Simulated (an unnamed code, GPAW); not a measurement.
# WSO (model structure): what the settings do to the optical spectrum

Settings are changed, step by step, from a base run on WSO (model structure). The cell was made here by substitution or stacking, whether or not such a phase is known. The cell is first relaxed with the unnamed code.

Calculated with GPAW 26.7.0; DFT, PBE, plane-wave PAW (GPAW data sets), scalar-relativistic, RPA, optical limit.

This is a report of a sequence of runs, with most program output left out.

## Step 1: The structure

The cell holds 3 atoms: 1 W, 1 S and 1 O. Its edges and angles: a = 2.883 Å, b = 2.883 Å, c = 29.449 Å, α = 90.0°, β = 90.0°, γ = 120.0°. The S of the upper face replaced by O in a single layer of WS2. Vacuum lies along c. The height across the vacuum is the one that the program set for its solve, not the one typed.

## Step 2: Relaxation

Spectra hang on bond lengths, so the cell is first brought to its minimum.

This step: DFT, PBE, plane-wave PAW, default files, scalar-relativistic, relaxation (unnamed code).

input.yaml

```yaml
crystal:
  lattice:
    - [2.8831361882, -2.9e-09, 0.0]
    - [-1.4415680916, 2.496869183, 0.0]
    - [0.0, 0.0, 19.11892362]
  atoms:
    - { symbol: W, position: [0.6666666667, 0.3333333333, 0.5] }
    - { symbol: S, position: [0.0, 0.0, 0.42612978] }
    - { symbol: O, position: [0.0, 0.0, 0.57387022] }
  periodic: [true, true, false]
kpoints:
  mp_grid: { grid: [9, 9, 1] }
scf:
  occupations: { method: fermi_dirac, width: 0.05 }
hamiltonian:
  xc: pbe
output:
  forces: true
  stress: true
relax:
  f_tol: 0.02
  max_steps: 50
  cell: {}
```

Command:

```bash
> dft run input.yaml --threads 1 --pin off --max-ram 4096MiB --backend cpu --events-out ev --progress --plain --runs-dir out
```

The job ended after 36 s (1 thread of Arm Neoverse V2, shared host; peak memory 0.4 GiB).

With the open boundary the program solves in a cell lengthened to 29.4 Å along the normal; volumes below are of that cell.

The steps of the relaxation:

```csv
step,energy less that of the first step (eV),largest force component (eV/Å),volume (Å³)
1,0.0000,11.2242,212.00
2,-1.4569,1.6179,233.20
3,-1.5243,0.1706,229.26
4,-1.5249,0.0152,230.13
5,-1.5250,0.0071,229.95
6*,-1.5362,0.0075,229.95
7,-1.5361,0.0004,230.33
8*,-1.5363,0.0004,230.33
```

Relaxation steps marked * repeat the geometry before them on a plane-wave basis chosen anew for their cell, so energy and pressure can jump there.

Forces are held to the 6 operations that the run works with; a distortion that breaks them can't arise in this run.

```csv
cell as run,before,after,change
a (Å),2.883,3.005,+4.2 %
b (Å),2.883,3.005,+4.2 %
```

The atoms that moved most (Å, along periodic axes as changes of fractional coordinates times the final cell, across vacuum about the mean position):

```csv
atom,dx,dy,dz,length
W1,0.000,0.000,0.156,0.156
O3,0.000,0.000,-0.090,0.090
S2,0.000,0.000,-0.066,0.066
```

Final coordinates:

```
W S O
1.0
     3.00520    0.00000    0.00000
    -1.50260    2.60258    0.00000
     0.00000    0.00000   29.44928
W S O
1 1 1
Direct
  0.66667 0.33333 0.32992
  0.00000 0.00000 0.27440
  0.00000 0.00000 0.36950
```

The relaxation ends with a largest force component of 3.8e-4 eV/Å.

## Step 3: Ground state

The self-consistent density comes first; it also tells whether there is a gap, which decides the occupations and the need for a Drude term.

This step: DFT, PBE, plane-wave PAW (GPAW data sets), scalar-relativistic, ground state (GPAW 26.7.0).

The cell differs from the one that the last finished run ended in (c 29.449 → 19.119 Å).

gs.py

```python
from ase import Atoms
from ase.dft.bandgap import bandgap
from gpaw import GPAW, PW, FermiDirac

atoms = Atoms(['W', 'S', 'O'],
              cell=[[3.005200194288, -0.000000003030, 0.000000000000],
                    [-1.502600094520, 2.602579713226, 0.000000000000],
                    [0.000000000000, 0.000000000000, 19.118923620000]],
              scaled_positions=[[0.666666666667, 0.333333333333, 0.512266238100],
                                [1.000000000000, 1.000000000000, 0.426758481700],
                                [1.000000000000, 1.000000000000, 0.573241518300]],
              pbc=[True, True, False])
atoms.calc = GPAW(mode=PW(450), xc='PBE', kpts={'size': (9, 9, 1), 'gamma': True},
                  occupations=FermiDirac(0.05), maxiter=150, txt='gs.txt')
print('energy (eV)', atoms.get_potential_energy())
print('Fermi level (eV)', atoms.calc.get_fermi_level())
print('valence electrons', atoms.calc.get_number_of_electrons())
print('gap (eV)', bandgap(atoms.calc, output=None)[0])
print('direct gap (eV)', bandgap(atoms.calc, direct=True, output=None)[0])
atoms.calc.write('gs.gpw')
```

Command:

```bash
> OMP_NUM_THREADS=1 python gs.py
```

Numbers from this step:

```
energy                 : -23.83 eV
Fermi energy           : -0.6502 eV
gap on the k-mesh      : 1.544 eV
direct gap on the mesh : 2.340 eV
electrons              : 26
```

There is a gap, 1.54 eV on this mesh (points off the mesh can give less), so no carriers' term is needed.

## Step 4: Bands for the response

At the fixed density, many empty bands are solved on the mesh of the response, since the spectrum sums over them.

This step: DFT, PBE, plane-wave PAW (GPAW data sets), scalar-relativistic, bands at fixed density (GPAW 26.7.0).

nscf.py

```python
from ase.dft.bandgap import bandgap
from gpaw import GPAW, FermiDirac

calc = GPAW('gs.gpw').fixed_density(kpts={'size': (24, 24, 1), 'gamma': True}, nbands=50, convergence={'bands': 44},
                                    occupations=FermiDirac(0.001), txt='nscf.txt')
print('gap (eV)', bandgap(calc, output=None)[0])
print('direct gap (eV)', bandgap(calc, direct=True, output=None)[0])
print('top band over the Fermi level (eV)', min(calc.get_eigenvalues(kpt=k)[43] for k in range(len(calc.get_ibz_k_points()))) - calc.get_fermi_level())
calc.write('full.gpw', mode='all')
```

Command:

```bash
> OMP_NUM_THREADS=1 python nscf.py
```

Read-outs, printed or worked out from the files:

```
direct gap on the mesh : 2.329 eV
```

## Step 5: Dielectric function, RPA

Local fields let the induced charge screen the field inside the cell, which as a rule lowers ε, most along directions where the density is uneven.

This step: DFT, PBE, plane-wave PAW (GPAW data sets), scalar-relativistic, RPA, optical limit (GPAW 26.7.0).

df.py

```python
from gpaw.response.df import DielectricFunction

df = DielectricFunction('full.gpw', frequencies={'type': 'nonlinear', 'domega0': 0.03, 'omega2': 8},
                        ecut=50,
                        eta=0.05,
                        nbands=44,
                        truncation='2D',
                        txt='df.txt')
for direction in ['x', 'z']:
    df.get_polarizability(xc='RPA', direction=direction, filename=f'df_{direction}.csv')
```

Command:

```bash
> OMP_NUM_THREADS=1 python df.py
```

This step gave:

* static polarisability along x: 4.501 Å

The absorbance of the free sheet, E ∥ x has structure finer than the step of the table below, so its rows give means over 0.5 eV, whole bins alone (the curve runs from 0 to 15.0 eV). Peaks (eV: height): 3.38: 14.3, 4.20: 17.0, 4.93: 23.4, 8.58: 14.6, 10.31: 10.1.

Sum at mesh points, not converged in k; values under the direct gap are tails of Lorentzian lines. Absorbance of the free sheet, E ∥ x against photon energy; means over each step:

photon energy (eV), absorbance of the free sheet, E ∥ x (%) and a bar:
```
      0.5        0.0 
      1.0        0.0 
      1.5        0.1 
      2.0        0.3 #
      2.5        5.4 #########
      3.0        9.7 ###############
      3.5       11.7 ###################
      4.0       10.3 ################
      4.5       12.3 ####################
      5.0       18.8 ##############################
      5.5       13.3 #####################
      6.0       13.4 #####################
      6.5       10.8 #################
      7.0        9.3 ###############
      7.5       11.8 ###################
      8.0       11.4 ##################
      8.5       13.7 ######################
      9.0       11.5 ##################
      9.5        8.5 ##############
     10.0        8.3 #############
     10.5        9.3 ###############
     11.0        7.3 ############
     11.5        8.2 #############
     12.0        7.8 ############
     12.5        8.2 #############
     13.0        5.2 ########
     13.5        5.0 ########
     14.0        6.1 ##########
     14.5        5.3 #########
```

## Step 6: Local-field cutoff, 130 eV

Local fields come from the short-wavelength part of the response; the cutoff sets how many plane waves describe it.

df.py

```python
from gpaw.response.df import DielectricFunction

df = DielectricFunction('full.gpw', frequencies={'type': 'nonlinear', 'domega0': 0.03, 'omega2': 8},
                        ecut=130,
                        eta=0.05,
                        nbands=44,
                        truncation='2D',
                        txt='df.txt')
for direction in ['z']:
    df.get_polarizability(xc='RPA', direction=direction, filename=f'df_{direction}.csv')
```

Command:

```bash
> OMP_NUM_THREADS=1 python df.py
```

The Im polarisability per area has structure finer than the step of the table below, so its rows give means over 0.5 eV, whole bins alone (the curve runs from 0 to 15.0 eV). Peaks (eV: height): base run 4.98: 0.0442, 8.52: 0.0652, 8.96: 0.0599, 10.10: 0.0905, 12.34: 0.131, 13.25: 0.154, 14.49: 0.148; local-field cutoff, 130 eV 4.98: 0.0411, 8.52: 0.0646, 8.96: 0.0593, 10.10: 0.0881, 12.34: 0.129, 13.25: 0.154, 14.49: 0.149.

The runs together. Table of Im polarisability per area by photon energy; means over each step:

```csv
photon energy (eV),base run (Å),"local-field cutoff, 130 eV (Å)"
0.5,5.1e-5,5.0e-5
1.0,1.0e-4,1.0e-4
1.5,1.7e-4,1.6e-4
2.0,2.7e-4,2.6e-4
2.5,9.5e-4,8.0e-4
3.0,0.00137,0.00121
3.5,0.00310,0.00278
4.0,0.00671,0.00598
4.5,0.00740,0.00697
5.0,0.0294,0.0279
5.5,0.0183,0.0184
6.0,0.0203,0.0201
6.5,0.0191,0.0190
7.0,0.0212,0.0210
7.5,0.0341,0.0339
8.0,0.0412,0.0406
8.5,0.0505,0.0497
9.0,0.0498,0.0491
9.5,0.0613,0.0599
10.0,0.0810,0.0788
10.5,0.0763,0.0755
11.0,0.0699,0.0693
11.5,0.0533,0.0526
12.0,0.0810,0.0792
12.5,0.115,0.114
13.0,0.126,0.126
13.5,0.138,0.139
14.0,0.126,0.126
14.5,0.132,0.134
```

## Step 7: Broadening, 0.02 eV

The broadening is typed; it stands in for lifetimes and for the finite mesh, and it sets peak heights.

df.py

```python
from gpaw.response.df import DielectricFunction

df = DielectricFunction('full.gpw', frequencies={'type': 'nonlinear', 'domega0': 0.03, 'omega2': 8},
                        ecut=50,
                        eta=0.02,
                        nbands=44,
                        truncation='2D',
                        txt='df.txt')
for direction in ['x']:
    df.get_polarizability(xc='RPA', direction=direction, filename=f'df_{direction}.csv')
```

Command:

```bash
> OMP_NUM_THREADS=1 python df.py
```

Read-outs, printed or worked out from the files:

- static polarisability along x: 4.502 Å

The absorbance of the free sheet has structure finer than the step of the table below, so its rows give means over 0.5 eV, whole bins alone (the curve runs from 0 to 15.0 eV). Peaks (eV: height): base run 3.38: 14.3, 4.20: 17.0, 4.93: 23.4, 8.58: 14.6, 10.31: 10.1; broadening, 0.02 eV 3.38: 16.1, 3.64: 13.9, 4.20: 19.4, 4.93: 26.2, 6.02: 15.4, 7.61: 13.5, 8.58: 15.4.

The runs together. The absorbance of the free sheet by photon energy; means over each step:

```csv
photon energy (eV),base run (%),"broadening, 0.02 eV (%)"
0.5,0.00516,0.00207
1.0,0.0230,0.00922
1.5,0.0731,0.0293
2.0,0.349,0.146
2.5,5.42,5.48
3.0,9.67,9.85
3.5,11.7,12.0
4.0,10.3,10.2
4.5,12.3,11.9
5.0,18.8,19.4
5.5,13.3,13.2
6.0,13.4,13.6
6.5,10.8,10.6
7.0,9.33,9.15
7.5,11.8,11.9
8.0,11.4,11.3
8.5,13.7,13.9
9.0,11.5,11.5
9.5,8.55,8.39
10.0,8.25,8.18
10.5,9.29,9.40
11.0,7.35,7.24
11.5,8.23,8.23
12.0,7.81,7.77
12.5,8.25,8.43
13.0,5.16,4.97
13.5,5.04,4.95
14.0,6.11,6.16
14.5,5.34,5.28
```

The static polarisability stays at 4.50 Å.

## Step 8: One more variant

In this try the input is made faulty on purpose, to show what that does.

df.py

```python
from gpaw.response.df import DielectricFunction

df = DielectricFunction('full.gpw', frequencies={'type': 'nonlinear', 'domega0': 0.03, 'omega2': 8},
                        ecut=50,
                        eta=0.05,
                        nbands=44,
                        txt='df.txt')
for direction in ['z']:
    df.get_dielectric_function(xc='RPA', direction=direction, filename=f'df_{direction}.csv')
```

Command:

```bash
> OMP_NUM_THREADS=1 python df.py
```

The run finished. A setting was moved off its sound value on purpose, so it serves as a test and not as the result.

The fault put into the input: no Coulomb truncation for a sheet.

The base run's input doesn't have this fault.

## Step 9: Scissors of 1.5 eV

The gap is opened by hand; the transitions move up and the static response falls.

df.py

```python
from gpaw.response.df import DielectricFunction

df = DielectricFunction('full.gpw', frequencies={'type': 'nonlinear', 'domega0': 0.03, 'omega2': 8},
                        ecut=50,
                        eta=0.05,
                        nbands=44,
                        truncation='2D',
                        eshift=1.5,
                        txt='df.txt')
for direction in ['x']:
    df.get_polarizability(xc='RPA', direction=direction, filename=f'df_{direction}.csv')
```

Command:

```bash
> OMP_NUM_THREADS=1 python df.py
```

This step gave:

```
static polarisability along x : 3.408 Å
```

The absorbance of the free sheet has structure finer than the step of the table below, so its rows give means over 0.5 eV, whole bins alone (the curve runs from 0 to 15.0 eV). Peaks (eV: height): base run 3.38: 14.3, 4.20: 17.0, 4.93: 23.4, 8.58: 14.6, 10.31: 10.1; scissors of 1.5 eV 4.89: 19.4, 5.71: 21.7, 6.44: 28.2, 10.10: 16.5, 11.87: 11.4.

The runs together. The absorbance of the free sheet by photon energy; means over each step:

```csv
photon energy (eV),base run (%),scissors of 1.5 eV (%)
0.5,0.00516,0.00171
1.0,0.0230,0.00686
1.5,0.0731,0.0170
2.0,0.349,0.0357
2.5,5.42,0.0723
3.0,9.67,0.160
3.5,11.7,0.620
4.0,10.3,8.29
4.5,12.3,13.9
5.0,18.8,16.0
5.5,13.3,13.6
6.0,13.4,15.8
6.5,10.8,22.9
7.0,9.33,16.4
7.5,11.8,16.2
8.0,11.4,13.0
8.5,13.7,11.1
9.0,11.5,13.8
9.5,8.55,13.2
10.0,8.25,15.7
10.5,9.29,13.2
11.0,7.35,9.75
11.5,8.23,9.38
12.0,7.81,10.5
12.5,8.25,8.28
13.0,5.16,9.23
13.5,5.04,8.73
14.0,6.11,9.13
14.5,5.34,5.77
```

The static polarisability goes from 4.50 to 3.41 Å.

## Step 10: The ladder

Missteps, static runs and runs along another axis are left out of this table.

Results by setting:

```csv
no.,run,static polarisability along x (Å)
1,"dielectric function, RPA",4.501
2,"broadening, 0.02 eV",4.502
3,scissors of 1.5 eV,3.408
```

## Step 11: Summary of results

| Quantity | Value |
| --- | --- |
| static polarisability along x | 4.50 Å |

**Reading.** The static polarisability, missteps apart, moves most in “scissors of 1.5 eV” (-24 %). It changes by under 1 % in “broadening, 0.02 eV”. On the mesh the gap is 1.54 eV and the least direct gap 2.33 eV, so on this mesh the band edges lie at different points. Across the runs of step 10 the static polarisability along x runs from 3.41 Å (scissors of 1.5 eV) to 4.50 Å (broadening, 0.02 eV). Excitons and phonon-assisted transitions are missing; PBE gaps are as a rule too small, which pulls the onset down and the polarisability up. Spin-orbit coupling is left out although heavy atoms are present. GPAW gives the polarisability directly, with the Coulomb interaction cut off across the sheet. In this version of GPAW the matrix elements of the optical limit are incomplete, which can lower ε − 1 by up to a tenth where first-row anions or d states rule, and shift it by more in d metals. In the base run the sum runs over mesh points 0.10 Å⁻¹ apart with no interpolation, so peaks are partly noise of the mesh and static values carry its error.

[Machine, clock and banner lines and Python warnings are left out of the logs.]

[Logs are printed without paths, hosts, clocks, repeated set-up lines and the standing remarks that a program may print on its own settings, such as how far it seeks lower states.]

[Hosts, paths, dates, database ids (printed as entryN), source tags and the programs' standing remarks are cut or masked in the printed files.]
